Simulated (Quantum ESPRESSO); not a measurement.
# LiCl: vibrational entropy S against temperature, fitted and tested on a withheld row

The database entry behind the starting cell differs from later determinations by our own check (0.1 to 0.3 % short, probably kX units), so it need not match the best structure at ambient conditions.

System: LiCl, 1 Li and 1 Cl in the cell, space group Fm-3m. Cell as run: a = 3.642, b = 3.642, c = 3.642 Å, angles 60.0, 60.0, 60.0°, 2 atoms. From the study “LiCl (Fm-3m): phonons by linear response”.

Method: DFT PBE, scalar-relativistic, plane waves, PseudoDojo norm-conserving pseudopotentials (Quantum ESPRESSO 7.5). Settings shared by all rows: cutoff 81 Ry, 8×8×8 k-mesh, fixed occupations, 4×4×4 q-mesh, acoustic sum rule “simple”, DOS mesh 15×15×15. These are harmonic frequencies at zero temperature: anharmonic shifts and linewidths and thermal expansion are left out.

Harmonic thermodynamic functions per atom, summed over the density of states scaled to three modes an atom; melting is ignored.

The table, with one value held back:

```
temperature (K)  vibrational entropy S (J/mol-atom/K)
              0                                  0.00
             50                                  2.06
            100                                  9.14
            200                                 22.03
            300                                 31.14
            400                                 37.95
            500                                 43.34
            600                                 47.79
            700                                     ?
            800                                 54.87
            900                                 57.78
           1000                                 60.39
```

Fit the rows given and predict the vibrational entropy S at temperature = 700 K.

**Law.** At high temperature the harmonic entropy is S = 3R [ln(T/θ₀) + 1] + b/T², with kθ₀ the geometric mean of ħω, so S − 3R ln T is a straight line in 1/T² (3R = 24.943 J/(mol K), T in K). Only rows from 300 K up are used. In symbols, S − 3R ln T = c0 + c1 (10⁴/T²), with vibrational entropy S in J/mol-atom/K.

**Fit.** Least squares on 7 rows: the means are 0.0399084 for 10⁴/T² and -111.678 for S − 3R ln T; the sums about the means are Sxx = 0.00797109 and Sxy = 0.0616971. So c1 = Sxy/Sxx = 7.7401 and c0 = -111.678 − c1 × 0.0399084 = -111.987.

```
temperature (K)    10⁴/T²  S − 3R ln T  computed     fit  computed − fit
            300   0.11111    -111.1317     31.14  31.145          -0.005
            400    0.0625    -111.4975     37.95  37.944           0.006
            500      0.04    -111.6735     43.34  43.336           0.004
            600  0.027778    -111.7712     47.79  47.789           0.001
            800  0.015625    -111.8669     54.87  54.871          -0.001
            900  0.012346    -111.8949     57.78  57.783          -0.003
           1000      0.01    -111.9129     60.39  60.393          -0.003
```

The intercept is 3R (1 − ln θ₀), so θ₀ = exp(1 − c0/3R) = 242 K, or 168 cm⁻¹.

**Prediction.** At temperature = 700 K, 10⁴/T² = 0.020408, the fit gives S − 3R ln T = -111.8290, so the law predicts 51.577 J/mol-atom/K. The computed value is 51.57 J/mol-atom/K, within one unit of its last digit of the prediction. The row lies between fitted rows, so this is an interpolation.

Wall times in the study that this comes from, which may hold more runs than are used here (PBE, LiCl, 2 atoms, k-mesh 8×8×8, cutoff 81 Ry), on shared hosts:

| program | run | q-mesh | hardware | wall time |
| --- | --- | --- | --- | --- |
| Quantum ESPRESSO's pw.x | SCF | – | 4 MPI ranks of Arm Neoverse V2 | 3.5 s |
| Quantum ESPRESSO's ph.x | phonons by linear response | 4×4×4 | 4 MPI ranks of Arm Neoverse V2 | 15 min |
| Quantum ESPRESSO's matdyn.x | phonon density of states | 4×4×4 | 1 thread of Arm Neoverse V2 | 3 s |

Each time is that of one step. Some steps read the files of earlier runs, which need not all be listed here.

[Host names and launcher messages were left out of these logs when they were recorded.]

[Logs are printed without paths, hosts, clocks, repeated set-up lines and the standing remarks that a program may print on its own settings, such as how far it seeks lower states.]

[Hosts, paths, dates, database ids (printed as entryN), source tags and the programs' standing remarks are cut or masked in the printed files.]
